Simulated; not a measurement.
# Angle-resolved view of bilayer NbS2Br2

Aim: the bands that angle-resolved photoemission would see on bilayer NbS2Br2, and the vacuum level.

Method: DFT, LDA, plane-wave PAW, default files, scalar-relativistic, in the first sound run; inputs show where later runs differ.

## 1. Starting point

It takes space group C2/m (No. 12, monoclinic). Conventional cell: a = 6.664 Å, b = 11.450 Å, c = 7.153 Å, α = 90.00°, β = 109.52°, γ = 90.00°. Nearest to Nb lie 4 S at 2.49 to 2.50 Å and 4 Br at 2.75 to 2.78 Å. Nearest to Br lie 2 Nb at 2.75 to 2.78 Å. S has 1 S at 2.01 Å and 2 Nb at 2.49 Å nearest. S has 1 S at 2.01 Å and 2 Nb at 2.50 Å nearest. Farther neighbours and most contacts between anions are not listed.

## 2. The crystal that the slab is cut from

The crystal itself, as given and without relaxation, is the reference for what the surface changes.

Input file input.yaml:

```yaml
crystal:
  lattice:
    - [3.3321806015, -5.72522212, 0.0]
    - [3.3321806015, 5.72522212, 0.0]
    - [-2.3905001605, 0.0, 6.7422578548]
  atoms:
    - { symbol: Nb, position: [0.12574315, 0.87425685, 0.0] }
    - { symbol: Nb, position: [0.87425685, 0.12574315, 0.0] }
    - { symbol: Br, position: [0.02667246, 0.43510825, 0.77022555] }
    - { symbol: Br, position: [0.43510825, 0.02667246, 0.77022555] }
    - { symbol: Br, position: [0.97332754, 0.56489175, 0.22977445] }
    - { symbol: Br, position: [0.56489175, 0.97332754, 0.22977445] }
    - { symbol: S, position: [0.67848373, 0.67848373, 0.87097565] }
    - { symbol: S, position: [0.32151627, 0.32151627, 0.12902435] }
    - { symbol: S, position: [0.13861087, 0.13861087, 0.30203293] }
    - { symbol: S, position: [0.86138913, 0.86138913, 0.69796707] }
kpoints:
  mp_grid: { grid: [6, 6, 4] }
scf:
  occupations: { method: fermi_dirac, width: 0.02 }
  n_extra_bands: 14
hamiltonian:
  xc: lda
  pseudopotentials: { kind: paw }
output:
  forces: true
  stress: true
  dos:
    projected: true
    de: 0.05
    e_range: [-30, 12]
    nscf_kmesh: { grid: [8, 8, 6] }
```

Started as:

```bash
$ dft run input.yaml --threads 4 --pin off --max-ram 14336MiB --backend cpu --events-out ev --progress --plain --runs-dir out
```

Numbers of over 12 decimals in the logs are rounded to 6 here.

The log of the run:

```text
scf.n_extra_bands = 14 over 39 filled bands (N_el = 78.0): the run solves 53 bands
Engine: dft, aarch64-unknown-linux-gnu
Pseudopotentials: kind: paw
Pseudopotential: Nb, paw, valence charge 13, recommended cutoff 420 eV (normal), Nb.paw
Pseudopotential: Br, paw, valence charge 7, recommended cutoff 420 eV (normal), Br.paw
Pseudopotential: S, paw, valence charge 6, recommended cutoff 420 eV (normal), S.paw
Functional definition: SPW92
  exchange = slater_x
  correlation = pw_c
Crystal: 10 atoms, lattice volume = 257.250 Å³
Basis set: ecut = 420 eV, 5019 PW (Γ)
Bands: 53, of which v1, the nominal top of the filled ones, is band 39 counted from 1 (38 counted from 0)
Symmetry: 4 space group operations
Space group: C2/m (ITA 12), of the structure as read, at distance tolerance 6.4e-5 Å
k-points: 47 of 144
Non-local potential: Nb, projectors of the file, l = 0: 3, l = 1: 2, l = 2: 2, l = 3: 1
Non-local potential: Br, projectors of the file, l = 0: 2, l = 1: 2, l = 2: 2
Non-local potential: S, projectors of the file, l = 0: 2, l = 1: 2, l = 2: 2
PAW form: soft (Blöchl's): semilocal exchange-correlation on the pseudo side does not see the compensation charge
PAW frozen core: Nb, regenerated for the run's functional, and the local potential with it (the file was generated under x = pbe(κ = 0.804, μ = 0.219515), c = pbe(β = 0.066725))
PAW frozen core: Br, regenerated for the run's functional, and the local potential with it (the file was generated under x = pbe(κ = 0.804, μ = 0.219515), c = pbe(β = 0.066725))
PAW frozen core: S, regenerated for the run's functional, and the local potential with it (the file was generated under x = pbe(κ = 0.804, μ = 0.219515), c = pbe(β = 0.066725))
PAW one-centre angular grid: Nb, 590 points (default); XC on 64 Gauss nodes
PAW one-centre angular grid: Br, 110 points (default); XC on 64 Gauss nodes
PAW one-centre angular grid: S, 110 points (default); XC on 64 Gauss nodes
Initial density: superposition of atomic densities (neutral atoms: chi_scale 0, normalization atom), corrected by the library's trained network
Initial wavefunctions: pseudopotential atomic-orbital guess
Functional: x = slater, c = lda
SCF iter   1: F=—  HF=-23147.496347 eV  |F-HF|=—  |Δ(HF+E_count)|=         —  Δρ=6.21e-3  dr2=5.21e-2  ethr=1.77e-3  ⟨swp⟩=8.1  Hψ=11835  notcnv=0  defer=35
preconditioner: auto → Resta (q_TF=auto, 2.236 Å⁻¹)  ε∞=4.8  [insulator: Δε(μ)=1.316 eV  Ē_g=9.357 eV  σ=0.020 eV  W_gap=1.00  n_scr=50 (ndim 8)  ℏωp=18.2 eV  f_vac=0.060  D(μ)=0.00/eV (n_scr^D=0)  ε∞_Penn≈4.8]
SCF iter   2: F=—  HF=-23147.492792 eV  |F-HF|=—  |Δ(HF+E_count)|=   3.56e-3  Δρ=3.33e-3  dr2=1.26e-2  ethr=6.68e-5  ⟨swp⟩=2.0  Hψ=4356  notcnv=0  defer=303
SCF iter   3: F=—  HF=-23147.492611 eV  |F-HF|=—  |Δ(HF+E_count)|=   1.81e-4  Δρ=9.81e-4  dr2=4.26e-3  ethr=1.61e-5  ⟨swp⟩=2.2  Hψ=3743  notcnv=0  defer=304
SCF iter   4: F=—  HF=-23147.492111 eV  |F-HF|=—  |Δ(HF+E_count)|=   5.00e-4  Δρ=2.72e-4  dr2=4.90e-4  ethr=5.46e-6  ⟨swp⟩=2.0  Hψ=3506  notcnv=0  defer=304
SCF iter   5: F=—  HF=-23147.492064 eV  |F-HF|=—  |Δ(HF+E_count)|=   4.71e-5  Δρ=1.03e-4  dr2=3.87e-5  ethr=6.29e-7  ⟨swp⟩=2.1  Hψ=3107  notcnv=0  defer=304
SCF iter   6: F=—  HF=-23147.492046 eV  |F-HF|=—  |Δ(HF+E_count)|=   1.75e-5  Δρ=2.46e-5  dr2=3.03e-6  ethr=4.96e-8  ⟨swp⟩=2.1  Hψ=3515  notcnv=0  defer=304
SCF iter   7: F=—  HF=-23147.492047 eV  |F-HF|=—  |Δ(HF+E_count)|=   1.04e-6  Δρ=1.14e-5  dr2=6.75e-7  ethr=3.89e-9  ⟨swp⟩=2.0  Hψ=3616  notcnv=0  defer=304
SCF iter   8: F=-23147.492047 eV  HF=-23147.492047 eV  |F-HF|=1.71e-8  |Δ(HF+E_count)|=   7.72e-8  Δρ=2.81e-6  dr2=4.72e-8  ethr=1.28e-10  ⟨swp⟩=12.1  Hψ=12994  notcnv=0
SCF 1 converged in 8 iterations: F = -23147.492047 eV  dr2 = 4.72e-8
  greatest PAW one-centre occupation: 0.997 electrons in one spin orbital (limit 2), on the Nb atom at site 1 (counted from 0), in its partial waves of l = 0
NSCF: frozen V_eff on 114 k-points
SCF converged after 8 iterations
Free energy (F): -23147.492047 eV
Harris-Foulkes:  -23147.492047 eV  (|F-HF|=1.71e-8)
Internal energy: -23147.492047 eV  (E = F + TS)
E sigma→0 (E₀):  -23147.492047 eV
Fermi energy:    5.977415 eV
--- Per-component energies (eV) ---
  E_band       = -547.091887
  E_kinetic    = 1746.793095
  E_local      = -5230.890363  (includes V_loc(G=0)·N_el)
  E_nonlocal   = 653.379120
  E_hartree    = 1883.070902
  E_xc         = -1775.267883
  E_vxc        = -1191.202789  (∫ρ·V_xc dr)
  E_paw        = -16847.710638  (= ΣΔE_a)
  E_vpaw       = -291.315989  (= ΣTr[D̂ρ^β])
  E_aug_tail   = 0.000015  (compensation charges beyond the density's cutoff)
  E_ewald      = -3579.156519
  E_core_change = 2.290224  (= ΣΔE_core)
  E_smearing   = -0.000000  (= −TS)
  E_closure    = 0.000000  (closes the sum)
  Σ components = -23147.492047   (vs F -23147.492047, Δ=0.00e0)
--- Forces (eV/Å), atoms counted from 1 ---
  atom   1  Nb     0.00000000     0.09198463     0.00000000
  atom   2  Nb     0.00000000    -0.09198463    -0.00000000
  atom   3  Br    -0.13372544     0.07355240     0.38432647
  atom   4  Br    -0.13372544    -0.07355240     0.38432647
  atom   5  Br     0.13372544    -0.07355240    -0.38432647
  atom   6  Br     0.13372544     0.07355240    -0.38432647
  atom   7  S      0.18059238    -0.00000000     0.38725964
  atom   8  S     -0.18059238     0.00000000    -0.38725964
  atom   9  S     -0.31183133     0.00000000    -0.34949764
  atom  10  S      0.31183133    -0.00000000     0.34949764
  max |Σ_I F_I| component: 2.22e-16 eV/Å
--- Stress (GPa, compression-positive) ---
       -4.007248       0.000000      -0.377747
        0.000000      -4.531374       0.000000
       -0.377747       0.000000      -3.648352
  P = ⅓ Tr σ = -4.0623 GPa (-40.623 kbar)
--- Band table (eV; the first three rows and the last of 47) ---
  k-point 0: bands = [... 35 lower, 3.8960, 4.2466, 4.2566, 5.0242, 6.9990, 7.3320, 7.4698, 7.7970, ... 10 higher]
  k-point 1: bands = [... 35 lower, 3.9029, 4.1864, 4.2699, 5.0923, 7.0814, 7.3528, 7.5717, 7.8453, ... 10 higher]
  k-point 2: bands = [... 35 lower, 3.9638, 4.1154, 4.2429, 5.1281, 7.1788, 7.3502, 7.6609, 7.9048, ... 10 higher]
  k-point 46: bands = [... 35 lower, 3.9951, 4.2054, 4.2542, 5.2799, 6.6348, 7.2245, 7.6589, 7.6741, ... 10 higher]
```

It took 28 s on 4 threads of Arm Neoverse V2, shared host; peak memory 1.1 GiB; 1.8 min of CPU time.

Numbers from this step:

```
free energy                                    : -23147.4920 eV
Fermi energy                                   : 5.977 eV
symmetry operations                            : 4
pressure                                       : -4.062 GPa
gap on the k-mesh                              : 1.343 eV
zero of energy                                 : valence-band maximum
share of occupied states in no projected shell : 0.0094 of the occupied states in the window
```

Recipe: projected DOS times atomic cross section and asymmetry factor (unpolarised light, 54.7° from the beam), occupied states only, Fermi edge at 20 K, a Lorentzian width of 0.2 eV growing by 0.03 eV per eV of binding energy, and a resolution of 0.1 eV. Curves are cut 10 eV under the photon energy, above any shell that the free atom's threshold puts out of reach, or at the lower edge of the window: 9.8 eV at 21.2 eV, 17.5 eV at 100 eV, 17.5 eV at 900 eV, 17.5 eV at 1486.7 eV and 17.5 eV at 5950 eV. Matrix elements of the solid and inelastic losses aren't modelled, nor non-dipole terms, which matter above 3 keV.

How the area divides among the shells (%):

```tsv
shell	21.2 eV	100 eV	900 eV	1486.7 eV	5950 eV
Nb 4d	30.6	4.3	15.8	11.8	3.3
Br 4s	0.0	12.5	17.0	21.2	40.3
Br 4p	55.5	15.6	38.3	41.4	35.8
S 3s	0.0	19.0	14.8	15.6	16.5
S 3p	13.8	48.3	13.5	9.3	2.8
```

Cross sections used, in Mb an electron:

```tsv
shell	21.2 eV	100 eV	900 eV	1486.7 eV	5950 eV
Nb 4d	5.1	0.023	0.0026	6.5e-4	5.9e-6
Br 4s	-	0.072	0.0031	0.0013	7.8e-5
Br 4p	3.2	0.032	0.0024	8.7e-4	2.4e-5
S 3s	-	0.12	0.0028	9.8e-4	3.4e-5
S 3p	1.1	0.13	0.0011	2.5e-4	2.5e-6
```

At this lattice the functional leaves a pressure of -4.1 GPa, which narrows the bands against the functional's own equilibrium.

## 3. Relaxation

System of this step: NbS2Br2. The cell holds 20 atoms: 8 S, 8 Br and 4 Nb. Its edges and angles: a = 6.624 Å, b = 6.624 Å, c = 25.815 Å, α = 90.0°, β = 90.0°, γ = 119.6°. It derives from NbS2Br2. How the cell was made: sheets cut from a layered crystal; 2 sheets. Regions: L1, 1 atom (1 S); L2, 2 atoms (2 Br); L3, 1 atom (1 S); mid, 2 atoms (2 S); rest, 14 atoms (4 Nb, 4 S and 6 Br). Vacuum lies along c.

The cut or typed positions aren't at rest, and spectra shift with geometry, so the relaxation comes first. A dispersion term is on, which sets the spacing of the sheets. Its parameters are those fitted for PBE, a rough choice beside LDA, which binds strongly by itself.

Input file input.yaml:

```yaml
crystal:
  lattice:
    - [6.624318522, 0.0, 0.0]
    - [-3.271995555, 5.759829943, 0.0]
    - [0.0, 0.0, 25.8150256442]
  atoms:
    - { symbol: S, position: [0.312873801, 0.312873801, 0.709471526] }
    - { symbol: Br, position: [0.17350952, 0.76507373, 0.690599366] }
    - { symbol: Br, position: [0.76507373, 0.17350952, 0.690599366] }
    - { symbol: S, position: [0.557837217, 0.557837217, 0.664285886] }
    - { symbol: Nb, position: [0.408345012, 0.156858712, 0.630587859] }
    - { symbol: Nb, position: [0.156858712, 0.408345012, 0.630587859] }
    - { symbol: S, position: [0.007366506, 0.007366506, 0.596889832] }
    - { symbol: Br, position: [0.391694203, 0.800129993, 0.570576352] }
    - { symbol: Br, position: [0.800129993, 0.391694203, 0.570576352] }
    - { symbol: S, position: [0.252329922, 0.252329922, 0.551704192] }
    - { symbol: S, position: [0.67157287, 0.67157287, 0.448295808] }
    - { symbol: Br, position: [0.532208589, 0.123772799, 0.429423648] }
    - { symbol: Br, position: [0.123772799, 0.532208589, 0.429423648] }
    - { symbol: S, position: [0.916536286, 0.916536286, 0.403110168] }
    - { symbol: Nb, position: [0.767044081, 0.515557781, 0.369412141] }
    - { symbol: Nb, position: [0.515557781, 0.767044081, 0.369412141] }
    - { symbol: S, position: [0.366065575, 0.366065575, 0.335714114] }
    - { symbol: Br, position: [0.750393272, 0.158829062, 0.309400634] }
    - { symbol: Br, position: [0.158829062, 0.750393272, 0.309400634] }
    - { symbol: S, position: [0.611028992, 0.611028992, 0.290528474] }
kpoints:
  mp_grid: { grid: [4, 4, 1] }
scf:
  occupations: { method: fermi_dirac, width: 0.02 }
  n_extra_bands: 16
hamiltonian:
  xc: lda
  pseudopotentials: { kind: paw }
  dispersion: d3bj
output:
  forces: true
  write_potential: true
  volumetric_format: []
relax:
  f_tol: 0.03
  max_steps: 45
```

The log of the run:

```text
Warning: the engine holds no damping parameters fitted to this dispersion correction and functional, so the run takes those fitted to pbe (hamiltonian.dispersion, under Limitations)
[...]
Crystal: 20 atoms, lattice volume = 984.971 Å³
Basis set: ecut = 420 eV, 19175 PW (Γ)
Bands: 94, of which v1, the nominal top of the filled ones, is band 78 counted from 1 (77 counted from 0)
Symmetry: 4 space group operations
[...]
k-points: 7 of 16
[...]
SCF iter   1: F=—  HF=-46300.062816 eV  |F-HF|=—  |Δ(HF+E_count)|=         —  Δρ=4.44e-3  dr2=1.18e-1  ethr=1.77e-3  ⟨swp⟩=7.1  Hψ=3072  notcnv=0
[...]
SCF iter   7: F=-46300.049057 eV  HF=-46300.049057 eV  |F-HF|=5.56e-7  |Δ(HF+E_count)|=   5.19e-6  Δρ=1.38e-5  dr2=4.42e-6  ethr=1.44e-8  ⟨swp⟩=12.0  Hψ=6051  notcnv=0
SCF 1 converged in 7 iterations: F = -46300.049057 eV  dr2 = 4.42e-6
  Residual-converged pass: ⟨swp⟩=1.0  Hψ=686  notcnv=0  max |occ|·‖R‖ = 6.8e-9 eV (tolerance 1.0e-8 eV)  dr2=4.42e-6  dr2_onsite=3.98e-8  max |Δocc| = 1.6e-25
[...]
relax step   1: F+E_penalty+E_count = -46300.04905733 eV  Δ(F+E_penalty+E_count) = +0.000e0 eV  max|allowed force component| = 5.264e-1 eV/Å  Δτ_max = 0.0000 Å  (7 SCF iters, dr2 threshold 2.25e-5 eV, accepted)
[...]
iter 1 solved again at ethr=4.05e-4 eV; its pass at ethr=3.10e-3 eV (dr2=6.31e-1 eV) is discarded
[...]
SCF iter   7: F=-46300.264578 eV  HF=-46300.264578 eV  |F-HF|=6.39e-7  |Δ(HF+E_count)|=   4.34e-6  Δρ=1.22e-5  dr2=4.39e-6  ethr=1.11e-8  ⟨swp⟩=12.4  Hψ=6413  notcnv=0
SCF 2 converged in 7 iterations: F = -46300.264578 eV  dr2 = 4.39e-6
[...]
relax step   2: F+E_penalty+E_count = -46300.26457759 eV  Δ(F+E_penalty+E_count) = -2.155e-1 eV  max|allowed force component| = 4.740e-1 eV/Å  Δτ_max = 0.1942 Å  (7 SCF iters, dr2 threshold 1.73e-5 eV, accepted)
[...]
SCF iter   7: F=-46300.547429 eV  HF=-46300.547430 eV  |F-HF|=6.67e-7  |Δ(HF+E_count)|=   4.02e-6  Δρ=1.23e-5  dr2=2.71e-6  ethr=9.00e-9  ⟨swp⟩=12.7  Hψ=6972  notcnv=0
SCF 3 converged in 7 iterations: F = -46300.547429 eV  dr2 = 2.71e-6
relax step   3: F+E_penalty+E_count = -46300.54742920 eV  Δ(F+E_penalty+E_count) = -2.829e-1 eV  max|allowed force component| = 1.007e-1 eV/Å  Δτ_max = 0.1930 Å  (7 SCF iters, dr2 threshold 1.40e-5 eV, accepted)
[...]
relax step   4: F+E_penalty+E_count = -46300.67907391 eV  Δ(F+E_penalty+E_count) = -1.316e-1 eV  max|allowed force component| = 1.723e-1 eV/Å  Δτ_max = 0.1939 Å  (9 SCF iters, accepted)
[...]
relax step   5: F+E_penalty+E_count = -46300.70019728 eV  Δ(F+E_penalty+E_count) = -2.112e-2 eV  max|allowed force component| = 6.940e-2 eV/Å  Δτ_max = 0.0796 Å  (7 SCF iters, dr2 threshold 1.86e-6 eV, accepted)
[...]
relax step   6: F+E_penalty+E_count = -46300.70605158 eV  Δ(F+E_penalty+E_count) = -5.854e-3 eV  max|allowed force component| = 3.673e-2 eV/Å  Δτ_max = 0.0410 Å  (8 SCF iters, accepted)
SCF iter   1: F=—  HF=-46300.706648 eV  |F-HF|=—  |Δ(HF+E_count)|=         —  Δρ=1.82e-4  dr2=1.84e-4  ethr=1.04e-6  ⟨swp⟩=3.0  Hψ=1610  notcnv=0  defer=71
[...]
SCF iter   5: F=-46300.706261 eV  HF=-46300.706261 eV  |F-HF|=5.65e-8  |Δ(HF+E_count)|=   9.22e-8  Δρ=2.07e-6  dr2=8.10e-8  ethr=6.41e-11  ⟨swp⟩=9.0  Hψ=5756  notcnv=0
SCF 7 converged in 5 iterations: F = -46300.706261 eV  dr2 = 8.10e-8
relax step   7: F+E_penalty+E_count = -46300.70626131 eV  Δ(F+E_penalty+E_count) = -2.097e-4 eV  max|allowed force component| = 6.924e-3 eV/Å  Δτ_max = 0.0048 Å  (5 SCF iters, accepted)
NSCF: frozen V_eff on 7 k-points
the band table was solved once a step of the walk had ended and its energy, with any forces and stress, was formed, with the checks that follow a solve (3521 applications of the Hamiltonian). They found nothing against the state; the energy, forces and stress were not computed again (output.eigenvalues in the input reference)
WARN: The output density's exchange-correlation potential varies sharply where the density is thin. Do not read a vacuum level from v_tot or v_xc, or from such a field of the output density. On a cell that repeats whose density bears no net charge and no dipole along the vacuum's axis use v_es (v_loc + v_h of the components); under efield.dipole_correction with no amplitude use v_es + v_field, which holds any externa [...]
SCF converged after 5 iterations
Free energy (F): -46300.706261 eV
[...]
Internal energy: -46300.706261 eV  (E = F + TS)
E sigma→0 (E₀):  -46300.706261 eV
Fermi energy:    0.786883 eV
[...]
--- Forces (eV/Å), atoms counted from 1 ---
  atom   1  S     -0.00014387    -0.00024719    -0.00058158
  atom   2  Br     0.00147826     0.00077334    -0.00137915
  atom   3  Br    -0.00005774     0.00166732    -0.00137915
  atom   4  S     -0.00093249    -0.00160217    -0.00210379
  atom   5  Nb     0.00110712    -0.00230986     0.00692372
  atom   6  Nb    -0.00255527    -0.00017829     0.00692372
  atom   7  S     -0.00037456    -0.00064356    -0.00114308
  atom   8  Br     0.00067487     0.00006276    -0.00103207
  atom   9  Br    -0.00027877     0.00061780    -0.00103207
  atom  10  S      0.00068816     0.00118236    -0.00517690
  atom  11  S     -0.00068816    -0.00118236     0.00517690
  atom  12  Br    -0.00067487    -0.00006276     0.00103207
  atom  13  Br     0.00027877    -0.00061780     0.00103207
  atom  14  S      0.00037456     0.00064356     0.00114308
  atom  15  Nb     0.00255527     0.00017829    -0.00692372
  atom  16  Nb    -0.00110712     0.00230986    -0.00692372
  atom  17  S      0.00093249     0.00160217     0.00210379
  atom  18  Br    -0.00147826    -0.00077334     0.00137915
  atom  19  Br     0.00005774    -0.00166732     0.00137915
  atom  20  S      0.00014387     0.00024719     0.00058158
  max |Σ_I F_I| component: 1.08e-18 eV/Å
--- Band table (eV; the first three rows and the last of 7) ---
  k-point 0: bands = [... 74 lower, -1.0859, -1.0121, -0.1483, -0.0449, 1.7398, 1.9196, 2.0856, 2.1200, ... 12 higher]
  k-point 1: bands = [... 74 lower, -0.8499, -0.8385, -0.1101, 0.0200, 1.6199, 1.7730, 2.0140, 2.1058, ... 12 higher]
  k-point 2: bands = [... 74 lower, -0.9526, -0.8604, -0.0421, 0.0911, 1.7538, 1.8117, 2.0265, 2.0723, ... 12 higher]
  k-point 6: bands = [... 74 lower, -0.9862, -0.8806, -0.0997, 0.1701, 1.3921, 1.5102, 2.0049, 2.1421, ... 12 higher]
--- Relaxed structure (7 steps of the walk, 7 accepted, 0 SCFs on fresh bases) ---
  F+E_penalty+E_count = -46300.70626131 eV   max|allowed force component| = 6.924e-3 eV/Å
  atoms:
    - { symbol: S, position: [0.315961, 0.315961, 0.690265] }
    - { symbol: Br, position: [0.184901, 0.778527, 0.670281] }
    - { symbol: Br, position: [0.778527, 0.184901, 0.670281] }
    - { symbol: S, position: [0.566296, 0.566296, 0.646523] }
    - { symbol: Nb, position: [0.421723, 0.169665, 0.613303] }
    - { symbol: Nb, position: [0.169665, 0.421723, 0.613303] }
    - { symbol: S, position: [0.025466, 0.025466, 0.579063] }
    - { symbol: Br, position: [0.407263, 0.816179, 0.557297] }
    - { symbol: Br, position: [0.816179, 0.407263, 0.557297] }
    - { symbol: S, position: [0.277575, 0.277575, 0.536074] }
    - { symbol: S, position: [0.646328, 0.646328, 0.463926] }
    - { symbol: Br, position: [0.516640, 0.107724, 0.442703] }
    - { symbol: Br, position: [0.107724, 0.516640, 0.442703] }
    - { symbol: S, position: [0.898437, 0.898437, 0.420937] }
    - { symbol: Nb, position: [0.754238, 0.502180, 0.386697] }
    - { symbol: Nb, position: [0.502180, 0.754238, 0.386697] }
    - { symbol: S, position: [0.357607, 0.357607, 0.353477] }
    - { symbol: Br, position: [0.739002, 0.145376, 0.329719] }
    - { symbol: Br, position: [0.145376, 0.739002, 0.329719] }
    - { symbol: S, position: [0.607942, 0.607942, 0.309735] }
```

Run time: 67 s. Hardware: 4 threads; peak memory 2.3 GiB; 4.4 min of CPU time.

The steps of the relaxation:

```tsv
step	energy less that of the first step (eV)	largest force component (eV/Å)
1	0.0000	0.5264
2	-0.2155	0.4740
3	-0.4984	0.1007
4	-0.6300	0.1723
5	-0.6511	0.0694
6	-0.6570	0.0367
7	-0.6572	0.0069
```

Forces are held to the 4 operations that the run works with; a distortion that breaks them can't arise in this run.

The atoms that moved most (Å):

```tsv
atom	dx	dy	dz	length
Br2	0.031	0.077	-0.525	0.531
Br3	0.052	0.066	-0.525	0.531
Br18	-0.031	-0.077	0.525	0.531
Br19	-0.052	-0.066	0.525	0.531
S20	-0.010	-0.018	0.496	0.496
S1	0.010	0.018	-0.496	0.496
S7	0.061	0.104	-0.460	0.476
S14	-0.061	-0.104	0.460	0.476
```

Numbers from this step:

```
free energy                                                         : -46300.7063 eV
Fermi energy                                                        : 0.7869 eV
gap on the k-mesh                                                   : 1.222 eV
ionisation potential, upper face                                    : 5.606 eV
upper vacuum level less the lowest empty level (Kohn–Sham affinity) : 4.384 eV
ionisation potential, lower face                                    : 5.606 eV
```

Moves this large partly reflect the lattice, which isn't this functional's own: the parent crystal stands at -4.1 GPa.

(Part 1 of 4 ends here.)

[Logs are printed without paths, hosts, clocks, repeated set-up lines and the standing remarks that a program may print on its own settings, such as how far it seeks lower states.]

[Hosts, paths, dates, database ids (printed as entryN), source tags and the programs' standing remarks are cut or masked in the printed files.]

[Maps of the electrostatic potential energy from the program leave out the sawtooth potential of an applied field or a dipole correction, so their vacuum need not be flat; work functions include it.]
